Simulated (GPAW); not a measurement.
The P K edge of atom 5 in ZnGeP2 (I-42d), with 2 Ge at 2.31 Å and 2 Zn at 2.40 Å (distorted tetrahedral, site symmetry 2), was computed in 2 ways: full core hole (charged cell) and no core hole. Program and functional: GPAW, LDA, Gaussian full width 0.9 eV up to 4 eV, rising linearly to 3.5 eV at 25 eV; cells of 8 and 16 atoms (the run without a hole in the smaller).

Each run is counted from its own lowest empty level or Fermi level and scaled to a mean of 1 over its first 20 eV.

| E (eV) | run 1 | run 2 |
| --- | --- | --- |
| -2.0 | 0.00 | 0.00 |
| -1.5 | 0.00 | 0.00 |
| -1.0 | 0.00 | 0.00 |
| -0.5 | 0.04 | 0.02 |
| 0.0 | 0.31 | 0.26 |
| 0.5 | 0.97 | 1.17 |
| 1.0 | 1.31 | 1.77 |
| 1.5 | 0.95 | 1.29 |
| 2.0 | 0.69 | 0.86 |
| 2.5 | 1.00 | 1.05 |
| 3.0 | 1.37 | 1.60 |
| 3.5 | 1.51 | 1.96 |
| 4.0 | 1.54 | 1.86 |
| 4.5 | 1.51 | 1.34 |
| 5.0 | 1.32 | 1.12 |
| 5.5 | 1.03 | 1.04 |
| 6.0 | 1.03 | 1.05 |
| 6.5 | 1.24 | 1.18 |
| 7.0 | 1.33 | 1.18 |
| 7.5 | 1.21 | 1.01 |
| 8.0 | 1.07 | 0.89 |
| 8.5 | 1.03 | 0.89 |
| 9.0 | 1.10 | 0.98 |
| 9.5 | 1.12 | 1.06 |
| 10.0 | 1.00 | 1.04 |
| 10.5 | 0.83 | 0.94 |
| 11.0 | 0.77 | 0.85 |
| 11.5 | 0.84 | 0.80 |
| 12.0 | 0.95 | 0.77 |
| 12.5 | 1.01 | 0.77 |
| 13.0 | 1.01 | 0.79 |
| 13.5 | 0.96 | 0.82 |
| 14.0 | 0.90 | 0.83 |
| 14.5 | 0.86 | 0.82 |
| 15.0 | 0.85 | 0.81 |
| 15.5 | 0.85 | 0.81 |
| 16.0 | 0.86 | 0.82 |
| 16.5 | 0.86 | 0.83 |
| 17.0 | 0.85 | 0.81 |
| 17.5 | 0.81 | 0.78 |
| 18.0 | 0.76 | 0.74 |
| 18.5 | 0.71 | 0.70 |
| 19.0 | 0.68 | 0.67 |
| 19.5 | 0.67 | 0.66 |
| 20.0 | 0.67 | 0.67 |
| 20.5 | 0.68 | 0.67 |
| 21.0 | 0.69 | 0.66 |
| 21.5 | 0.69 | 0.65 |
| 22.0 | 0.69 | 0.63 |
| 22.5 | 0.67 | 0.62 |
| 23.0 | 0.65 | 0.62 |
| 23.5 | 0.64 | 0.63 |
| 24.0 | 0.63 | 0.65 |
| 24.5 | 0.64 | 0.69 |
| 25.0 | 0.66 | 0.75 |
| 25.5 | 0.71 | 0.81 |
| 26.0 | 0.77 | 0.86 |
| 26.5 | 0.84 | 0.92 |
| 27.0 | 0.89 | 0.95 |
| 27.5 | 0.93 | 0.97 |
| 28.0 | 0.95 | 0.97 |
| 28.5 | 0.95 | 0.94 |
| 29.0 | 0.92 | 0.91 |
| 29.5 | 0.88 | 0.86 |
| 30.0 | 0.83 | 0.80 |

The database entry behind the starting cell differs from later determinations by our own check (c about 0.5 % long), so it need not match the best structure at ambient conditions.

**Question.** Which run is which?

Run 1: no core hole (area from −2 to 6 eV 7.0, main maxima 0.9 eV (1.32), 4.1 eV (1.54), 6.9 eV (1.33) and 9.4 eV (1.13)). Run 2: full core hole (charged cell) (area from −2 to 6 eV 7.9, main maxima 1.0 eV (1.77), 3.7 eV (2.00), 6.7 eV (1.21) and 9.7 eV (1.07)). With each curve scaled to its own mean, the area from −2 to 6 eV with the hole is 7.9 against 7.0, and the centre of weight from −1 to 20 eV moves by -0.4 eV (first and strongest maxima below 20 eV: 0.9 eV (1.32), 4.1 eV (1.54) and 6.9 eV (1.33) without the hole, 1.0 eV (1.77), 3.7 eV (2.00) and 6.7 eV (1.21) with it); the shape changes all the same, by 16 % r.m.s.

Run times and hardware (GPAW, LDA, ZnGeP2, cutoff 430 eV), all on 4 MPI ranks of Arm Neoverse V2, shared host:

| run | atoms | k-mesh | spectrum's k-mesh | empty bands | core hole | wall time |
| --- | --- | --- | --- | --- | --- | --- |
| SCF | 8 | 5×5×5 | – | – | – | 34 s |
| core-level spectrum | 8 | 5×5×5 | 4×4×4 | 98 | – | 100 s |
| core-level spectrum | 16 | 2×2×2 | 3×3×2 | 193 | FCH | 2.5 min |

[Hosts, paths, dates, database ids (printed as entryN), source tags and the programs' standing remarks are cut or masked in the printed files.]

[Lists of maxima count a maximum above −3 eV only where it reaches 4 % of the highest in the window and stands out from its surroundings by 2 % of it (1.5 % where it reaches 55 %); shoulders and weaker maxima are passed over, and of the rest the first, up to two pre-edge ones and the few strongest are named.]
